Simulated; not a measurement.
# InSe (P-6m2): the dielectric response by several routes, part 2 of 2

How strongly does InSe (P-6m2) screen? Routes: perturbation theory, a sum over states and the RPA step of G0W0.

Linear response on LDA, plane waves, PAW. Known limits of the many-body steps: not at the basis limit; no spin-orbit coupling.

So far. Step 2 (Response to a homogeneous field): One over ε∞ averages 0.14, under the quarter of exact exchange in PBE0, which by this rule of thumb may open the gap too far. Step 3 (Independent-particle spectrum): The sum gives ε∞ = 8.60 and 9.97 without local fields.

In doubt: the program warns that the response may not be converged on this k-mesh (step 2), which bears on dielectric and field responses.

## Step 4: RPA screening from the G0W0 run

G0W0 replaces the xc potential by the self-energy, built once from these orbitals. Only a window of levels is corrected, while the sums run over the empty bands that the input names. This step takes PAW set soft_1 files.

This step: G0W0 on LDA, plane waves, PAW; PAW set soft_1.

input.yaml

```yaml
crystal:
  lattice:
    - [4.0473293151, 0.0, 0.0]
    - [-2.0236646576, 3.5050900044, 0.0]
    - [0.0, 0.0, 18.05206491]
  atoms:
    - { symbol: In, position: [0.0, 0.0, 0.57739368] }
    - { symbol: In, position: [0.0, 0.0, 0.42260632] }
    - { symbol: In, position: [0.33333333, 0.66666667, 0.92260951] }
    - { symbol: In, position: [0.33333333, 0.66666667, 0.07739049] }
    - { symbol: Se, position: [0.66666667, 0.33333333, 0.85300007] }
    - { symbol: Se, position: [0.66666667, 0.33333333, 0.14699993] }
    - { symbol: Se, position: [0.33333333, 0.66666667, 0.64701572] }
    - { symbol: Se, position: [0.33333333, 0.66666667, 0.35298428] }
kpoints:
  mp_grid: { grid: [6, 6, 2] }
hamiltonian:
  xc: lda
  pseudopotentials: { kind: paw, paw: { folder: soft_1 }, xc_functional: pbe }
scf:
  occupations: { method: fixed }
gw:
  n_empty_bands: 1068
  ecut_chi: 150.0
  qp_bands: [v2, c2]
  qp_kpoints: band_edges
  screening: { model: contour_deformation }
```

On the command line:

```
> dft run input.yaml --threads 3 --pin off --max-ram 92160MiB --backend cuda --events-out ev --progress --plain --runs-dir out --devices 1 --max-vram 13GiB
```

Numbers of over 12 decimals in the logs are rounded to 6 here.

What it wrote:

```text
GPUs: using 1 of 1 available (devices: 1).
[...]
GPU FFT provider: cuFFT
GPU libraries: cuBLAS 13.8.2, cuFFT 12.4.0, cuSOLVER 12.3.4
Crystal: 8 atoms, lattice volume = 256.091 Å³
Basis set: ecut = 420 eV, 4981 PW (Γ)
Bands: 70, of which v1, the nominal top of the filled ones, is band 58 counted from 1 (57 counted from 0)
Symmetry: 12 space group operations
[...]
k-points: 14 of 72 (time reversal used)
[...]
12    60      7.5716    -6.9089    -3.5218   -10.6786  0.7648     7.8242     7.8196  root
    13    57      3.9136   -14.8631     1.0864   -13.1578  0.7377     3.3995     3.2947  root ?
    13    58      4.0154   -15.5454     1.2401   -13.6811  0.7317     3.4943     3.3913  root ?
    13    59      7.5157    -7.0649    -3.5381   -10.8689  0.7662     7.7872     7.7816  root
    13    60      7.5867    -6.9941    -3.5287   -10.7735  0.7643     7.8422     7.8374  root
[key lines of the parts left out:]
SCF converged after 10 iterations
Free energy (F): -43365.497214 eV
Fermi energy:    5.491006 eV
```

Elapsed: 5.3 min, on 1 × NVIDIA H100 80GB HBM3 (shared by 6 runs) with 3 threads of AMD EPYC 7R13 (Zen 3), shared host; peak memory 5.8 GiB; 8.7 min of CPU time.

Numbers from this step:

```yaml
bands_summed: 1126
rpa_eps_infinity_on_this_mesh_eigenvalues: 8.112, 8.112, 10.80
plane_waves_in_the_screening_matrix: 1027
g0w0_gap_on_the_mesh: 1.454 eV
k_of_the_valence_top: 0, 0, 0
k_of_the_conduction_bottom: 0, 0, 0
starting_gap_on_the_mesh: 0.4998 eV
least_direct_g0w0_gap_on_the_computed_points: 1.454 eV
```

The gap on the mesh goes from 0.50 eV to 1.45 eV, a correction of +0.95 eV. The program marks an edge row as in doubt. Between the two edge states, bare exchange in place of the xc potential would open the gap by 4.92 eV, and correlation takes back 3.97 eV.

Mean over the mesh in bins of 0.25 1/Å. The static inverse dielectric function, diagonal by length of q+G:

```
length of q+G (Å⁻¹)  static inverse dielectric function, diagonal
               0.32                                         0.184
               0.57                                         0.237
               0.80                                         0.308
               1.02                                         0.385
               1.51                                         0.548
               1.76                                         0.618
               2.01                                         0.680
               2.25                                         0.733
               2.50                                         0.775
               2.75                                         0.811
               3.00                                         0.841
               3.50                                         0.890
               3.75                                         0.909
               4.00                                         0.926
               4.25                                         0.939
               4.50                                         0.949
               4.75                                         0.958
               5.00                                         0.966
               5.50                                         0.977
               5.75                                         0.981
               6.00                                         0.985
               6.20                                         0.987
```

## Step 5: The values together

Times are wall times on 1 × NVIDIA H100 80GB HBM3 (shared by 6 runs) with 3 threads of AMD EPYC 7R13 (Zen 3), shared host, good to a factor of about two.

```
                                          method                            mesh  ε∞, low  middle   high  mean     time
perturbation theory (local fields and xc kernel)  6×6×2 (response on 784 points)     6.11    7.82   7.82  7.25  1.9 min
               sum over states (no local fields)                           6×6×2     8.60    8.60   9.97  9.05     95 s
           RPA with local fields, on the GW mesh                           6×6×2     8.11    8.11  10.80  9.01  5.3 min
```

## Step 6: Summary of results

| Quantity | Value |
| --- | --- |
| perturbation theory (local fields and xc kernel) | 6.11, 7.82, 7.82 |
| sum over states (no local fields) | 8.60, 8.60, 9.97 |
| RPA with local fields, on the GW mesh | 8.11, 8.11, 10.80 |

Mean Born effective charge: In1 1.88, Se5 -1.88 e. The ε₂ (xx=yy) has its highest peak at 4.1 eV. The most distinct maxima of the loss function (xx=yy) lie at 13.5, 14.9 and 19.0 eV, the highest at 13.5 eV. The sum without local fields gives 9.05 in the mean against 7.25 by perturbation theory; local fields lower ε∞ and the xc kernel gives part of it back, though the sum also carries the error of its own mesh. The RPA values on the 6×6×2 mesh average 1.24 times those of perturbation theory (means 9.01 and 7.25, which can hide unlike anisotropies). Without the xc kernel RPA should lie a little lower; it lies higher here. Perturbation theory sums its response on a denser mesh of its own, so the coarser sum of the GW run is the likely cause. LDA usually puts the gap too low, which tends to raise ε∞. Ions are clamped, so the lattice part of the static constant is not in these numbers.

[Paths, hosts, dates, memory and timing lines, banners, echoed tables and standing remarks are left out of the program output.]

[Logs are printed without paths, hosts, clocks, repeated set-up lines and the standing remarks that a program may print on its own settings, such as how far it seeks lower states.]

[Runs of the session that timed out or met a known fault of the program may be left out.]

[Cells called generated may have been cut or substituted from an entry of the Crystallography Open Database or the Materials Project.]

[Hosts, paths, dates, database ids (printed as entryN), source tags and the programs' standing remarks are cut or masked in the printed files.]
